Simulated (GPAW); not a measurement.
# Calculated records

How the form of the self-energy moves the gap of YN (P6_3/mmc). Symmetry: P6_3/mmc, No. 194, hexagonal system. The conventional cell has a = 4.040 Å, b = 4.040 Å, c = 4.930 Å, α = 90.00°, β = 90.00°, γ = 120.00°. Y has 5 N at 2.33 to 2.46 Å nearest. N has 5 Y at 2.33 to 2.46 Å nearest. Farther neighbours and most contacts between anions are not listed. The calculation used DFT, LDA, plane waves, PAW (and 3 further levels or steps) in GPAW 26.7.0, with cutoff 600 eV, GPAW PAW setups 1.2.1 data release, 3×3×4 k-mesh, nbands 244 in one of its runs. The G0W0, Godby-Needs plasmon pole is 1.339 eV and the one-shot HSE06 is 2.029 eV. The G0W0, extrapolated in the cutoff is 1.740 eV and the one-shot PBE0 is 2.643 eV. The G0W0, full frequency, Hilbert transform is 1.339 eV and the known limits are not at the basis limit; no spin-orbit coupling; coarse k mesh. It took 6 runs, 3.7 min in all on 4 MPI ranks of Arm Neoverse V2, shared host (the runs of this entry). One-shot HSE06: +0.690 eV against G0W0, Godby-Needs plasmon pole. G0W0, extrapolated in the cutoff: +0.401 eV against G0W0, Godby-Needs plasmon pole, at other bands or cutoff, so not like for like. The cell and positions are those that the Materials Project relaxed with its own functionals (PBE, PBE+U or r2SCAN), kept fixed. This is not the form that YN usually takes at ambient conditions. Limits: no spin-orbit coupling. Bands and cutoff are finite, so the gap is not at the basis limit. The miss can reach some tenths of an eV and take either sign; the mesh is an error of its own. The 3×3×4 mesh is coarse for this cell, which bears on the long-range parts of exchange and screening.

MgTe (P6_3mc): one start, several treatments of the self-energy. The structure is hexagonal, space group P6_3mc (No. 186). The conventional cell has a = 4.520 Å, b = 4.520 Å, c = 7.330 Å, α = 90.00°, β = 90.00°, γ = 120.00°. Nearest to Mg lie 4 Te at 2.74 to 2.82 Å. Nearest to Te lie 4 Mg at 2.74 to 2.82 Å. Farther neighbours and most contacts between anions are not listed. The calculation used DFT, PBE, plane waves, PAW (and 3 further levels or steps) in GPAW 26.7.0, with cutoff 450 eV, GPAW PAW setups 1.2.1 data release, 3×3×2 k-mesh, nbands 220 in one of its runs. The G0W0, Godby-Needs plasmon pole is 3.576 eV, the one-shot HSE06 is 3.353 eV and the G0W0, extrapolated in the cutoff is 3.871 eV. The one-shot PBE0 is 4.053 eV. The G0W0, full frequency, Hilbert transform is 3.588 eV. The known limits are not at the basis limit; no spin-orbit coupling; coarse k mesh. It took 6 runs, 1.8 min in all on 4 MPI ranks of Arm Neoverse V2, shared host (the runs of this entry). One-shot HSE06: −0.223 eV against G0W0, Godby-Needs plasmon pole. G0W0, extrapolated in the cutoff: +0.295 eV against G0W0, Godby-Needs plasmon pole, at other bands or cutoff, so not like for like. The cell and positions come from the Crystallography Open Database and are kept as given unless a step says otherwise. Limits: no spin-orbit coupling. Bands and cutoff are finite, so the gap is not at the basis limit. The miss can reach some tenths of an eV and take either sign; the mesh is an error of its own. The 3×3×2 mesh is coarse for this cell, which bears on the long-range parts of exchange and screening.

[Runs of the session that timed out or met a known fault of the program may be left out.]

[Hosts, paths, dates, database ids (printed as entryN), source tags and the programs' standing remarks are cut or masked in the printed files.]
